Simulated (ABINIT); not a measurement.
# CaF2 (Fluorite): G0W0 in ABINIT against the bands in the self-energy, part 2 of 2

Wanted: the cheapest bands in the self-energy that holds the gap of CaF2 (Fluorite).

ABINIT 10.8.3; PBE and many-body steps on it, plane waves. Known limits of the many-body steps: not at the basis limit; coarse k mesh.

So far. Step 2 (Screening, 4×4×4 mesh, 273 bands, screening to 272.1 eV): Local fields lower ε∞ by 8 %. On a Γ-centred mesh this coarse the value itself is usually too large, while a short band sum pulls it down.

### Step 5. 78 bands

Level of this step: G0W0 on PBE, plane waves, norm-conserving pseudopotentials (ABINIT).

The self-energy is evaluated for the states that the input lists, and the levels follow from it, in one-shot runs by the linearised quasiparticle equation.

File run.abi:

```
acell 3*1.0 Angstrom
rprim 
  0.000000000000 2.731000000000 2.731000000000
  2.731000000000 0.000000000000 2.731000000000
  2.731000000000 2.731000000000 -0.000000000000
ntypat 2
znucl 20 9
natom 3
typat 1 2 2
xred 
  0.000000000000 0.000000000000 0.000000000000
  0.250000000000 0.250000000000 0.250000000000
  0.750000000000 0.750000000000 0.750000000000
pp_dirpath "pseudos"
pseudos "Ca.upf, F.upf"
ecut 36
ngkpt 4 4 4
nshiftk 1
shiftk 0 0 0
kptopt 1
chksymbreak 0
istwfk *1
occopt 1
irdwfk 1
optdriver 4
nband 78
gwcalctyp 0
ecutsigx 36
symsigma 1
nkptgw 2
kptgw 
  0.5000000000 0.5000000000 0.0000000000
  0.0000000000 0.0000000000 0.0000000000
bdgw 
  10 14
  10 15
ecuteps 10
irdscr 1
ppmodel 1
indata_prefix "in"
outdata_prefix "out"
tmpdata_prefix "tmp"
```

On the command line:

```bash
> OMP_NUM_THREADS=1 mpirun -n 8 abinit run.abi > log
```

Output:

```text
.Version 10.8.3 of ABINIT. v10.8.2 released Aug 2026.

 Symmetries : space group Fm -3 m (#225); Bravais cF (face-center cubic)
[... echo of the input left out ...]
== DATASET  1 ==================================================================
-   mpi_nproc: 8, omp_nthreads: 1 (-1 if OMP is not activated)

--- !DatasetInfo
iteration_state: {dtset: 1, }
dimensions: {natom: 3, nkpt: 8, mband: 78, nsppol: 1, nspinor: 1, nspden: 1, mpw: 2874, }
cutoff_energies: {ecut:  36.0, pawecutdg:  -1.0, }
[...]
Band     E0 <VxcDFT>   SigX SigC(E0)      Z dSigC/dE  Sig(E)    E-E0       E
[...]
14  10.399 -14.763  -7.258  -3.745   0.876  -0.142 -11.469   3.294  13.693
       15  10.399 -14.763  -7.258  -3.745   0.876  -0.142 -11.469   3.294  13.693

== END DATASET(S) ==============================================================
================================================================================

 -outvars: echo values of variables after computation  --------
           etotal      0.0000000000E+00
            nband          78
             nkpt           8
          spgroup         225
 [... the other variables as echoed above ...]

 Calculation completed.
```

The job ended after 9.6 s (8 MPI ranks of Arm Neoverse V2, shared host; peak memory 1.7 GiB; 76 s of CPU time).

This step gave:

* G0W0 gap on the points computed: 10.10 eV
* starting gap on the mesh: 7.332 eV
* k of the valence top: 0.5, 0.5, 0
* k of the conduction bottom: 0, 0, 0
* least direct G0W0 gap on the computed points: 10.43 eV

The gap on the mesh goes from 7.33 eV to 10.10 eV, a correction of +2.77 eV.

### Step 6. 165 bands

Edit run.abi of step 5 so:

```diff
@@ -25,3 +25,3 @@
 optdriver 4
-nband 78
+nband 165
 gwcalctyp 0
```

Output:

```text
.Version 10.8.3 of ABINIT. v10.8.2 released Aug 2026.

 Symmetries : space group Fm -3 m (#225); Bravais cF (face-center cubic)
[... echo of the input left out ...]
== DATASET  1 ==================================================================
-   mpi_nproc: 8, omp_nthreads: 1 (-1 if OMP is not activated)

--- !DatasetInfo
iteration_state: {dtset: 1, }
dimensions: {natom: 3, nkpt: 8, mband: 165, nsppol: 1, nspinor: 1, nspden: 1, mpw: 2874, }
cutoff_energies: {ecut:  36.0, pawecutdg:  -1.0, }
[...]
Band     E0 <VxcDFT>   SigX SigC(E0)      Z dSigC/dE  Sig(E)    E-E0       E
[...]
14  10.399 -14.763  -7.258  -4.074   0.874  -0.144 -11.764   2.999  13.398
       15  10.399 -14.763  -7.258  -4.074   0.874  -0.144 -11.764   2.999  13.398

== END DATASET(S) ==============================================================
================================================================================

 -outvars: echo values of variables after computation  --------
           etotal      0.0000000000E+00
            nband         165
             nkpt           8
          spgroup         225
 [... the other variables as echoed above ...]

 Calculation completed.
```

It took 18 s on 8 MPI ranks; peak memory 2 GiB.

Numbers from this step:

| Quantity | Value |
| --- | --- |
| G0W0 gap on the points computed | 10.32 eV |
| starting gap on the mesh | 7.332 eV |
| k of the valence top | 0.5, 0.5, 0 |
| k of the conduction bottom | 0, 0, 0 |
| least direct G0W0 gap on the computed points | 10.64 eV |

Against the run before, the gap moves by +0.215 eV.

### Step 7. 273 bands

Edit run.abi of step 6 so:

```diff
@@ -25,3 +25,3 @@
 optdriver 4
-nband 165
+nband 273
 gwcalctyp 0
```

Output:

```text
.Version 10.8.3 of ABINIT. v10.8.2 released Aug 2026.

 Symmetries : space group Fm -3 m (#225); Bravais cF (face-center cubic)
[... echo of the input left out ...]
== DATASET  1 ==================================================================
-   mpi_nproc: 8, omp_nthreads: 1 (-1 if OMP is not activated)

--- !DatasetInfo
iteration_state: {dtset: 1, }
dimensions: {natom: 3, nkpt: 8, mband: 273, nsppol: 1, nspinor: 1, nspden: 1, mpw: 2874, }
cutoff_energies: {ecut:  36.0, pawecutdg:  -1.0, }
[...]
Band     E0 <VxcDFT>   SigX SigC(E0)      Z dSigC/dE  Sig(E)    E-E0       E
[...]
14  10.399 -14.763  -7.258  -4.204   0.874  -0.145 -11.879   2.884  13.284
       15  10.399 -14.763  -7.258  -4.204   0.874  -0.145 -11.879   2.884  13.284

== END DATASET(S) ==============================================================
================================================================================

 -outvars: echo values of variables after computation  --------
           etotal      0.0000000000E+00
            nband         273
             nkpt           8
          spgroup         225
 [... the other variables as echoed above ...]

 Calculation completed.
```

Wall time 28 s (8 MPI ranks); peak memory 2.4 GiB.

Numbers from this step:

| Item | Value |
| --- | --- |
| G0W0 gap on the points computed | 10.41 eV |
| starting gap on the mesh | 7.332 eV |
| k of the valence top | 0.5, 0.5, 0 |
| k of the conduction bottom | 0, 0, 0 |
| least direct G0W0 gap on the computed points | 10.73 eV |

Against the run before, the gap moves by +0.092 eV.

### Step 8. The runs together

Times are wall times on 8 MPI ranks of Arm Neoverse V2, shared host, good to a factor of about two. A run's time includes the screening step that it read.

| run | mesh | bands | screening cutoff (eV) | DFT gap (eV) | gap on the mesh (eV) | direct (eV) | ε∞ used | time |
| --- | --- | --- | --- | --- | --- | --- | --- | --- |
| 20 bands | 4×4×4 | 20 | 272.1 | 7.332 | 10.051 | 10.387 | 2.18 | 57 s |
| 35 bands | 4×4×4 | 35 | 272.1 | 7.332 | 9.851 | 10.200 | 2.18 | 59 s |
| 78 bands | 4×4×4 | 78 | 272.1 | 7.332 | 10.104 | 10.435 | 2.18 | 62 s |
| 165 bands | 4×4×4 | 165 | 272.1 | 7.332 | 10.319 | 10.642 | 2.18 | 70 s |
| 273 bands | 4×4×4 | 273 | 272.1 | 7.332 | 10.411 | 10.730 | 2.18 | 81 s |

### Step 9. What came out

| Property | Result |
| --- | --- |
| 20 bands | 10.051 eV |
| 35 bands | 9.851 eV |
| 78 bands | 10.104 eV |
| 165 bands | 10.319 eV |
| 273 bands | 10.411 eV |
| known limits | not at the basis limit; coarse k mesh |

In words: The setting moved: bands in the self-energy. From 20 bands to 273 bands the gap moves by +0.36 eV, not steadily: it passes through 9.85 eV. The last step still moves it by +0.092 eV. Bands and screening cutoff are coupled, so a series along one setting does not show full convergence. Bands and cutoff are finite, so the gap is not at the basis limit. The miss can reach some tenths of an eV and take either sign; the mesh is an error of its own. In the G0W0 runs levels were corrected at 2 k points alone, so a gap called «on the mesh» is the least over those, and an edge elsewhere would be missed. The 4×4×4 mesh is coarse for this cell, which bears on the long-range parts of exchange and screening.

[Paths, hosts, dates, memory and timing lines, banners, echoed tables and standing remarks are left out of the program output.]

[Logs are printed without paths, hosts, clocks, repeated set-up lines and the standing remarks that a program may print on its own settings, such as how far it seeks lower states.]

[Runs of the session that timed out or met a known fault of the program may be left out.]

[Hosts, paths, dates, database ids (printed as entryN), source tags and the programs' standing remarks are cut or masked in the printed files.]

[G0W0 gaps are taken among the corrected bands and points alone; a level outside them can change the order at an edge.]

[Where the unnamed code stands beside ABINIT at settings called matched, ABINIT's density can come from a denser mesh and the files from another edition; pairs whose starting gaps differed by over 0.03 eV were left out, so agreement reads better than it is.]
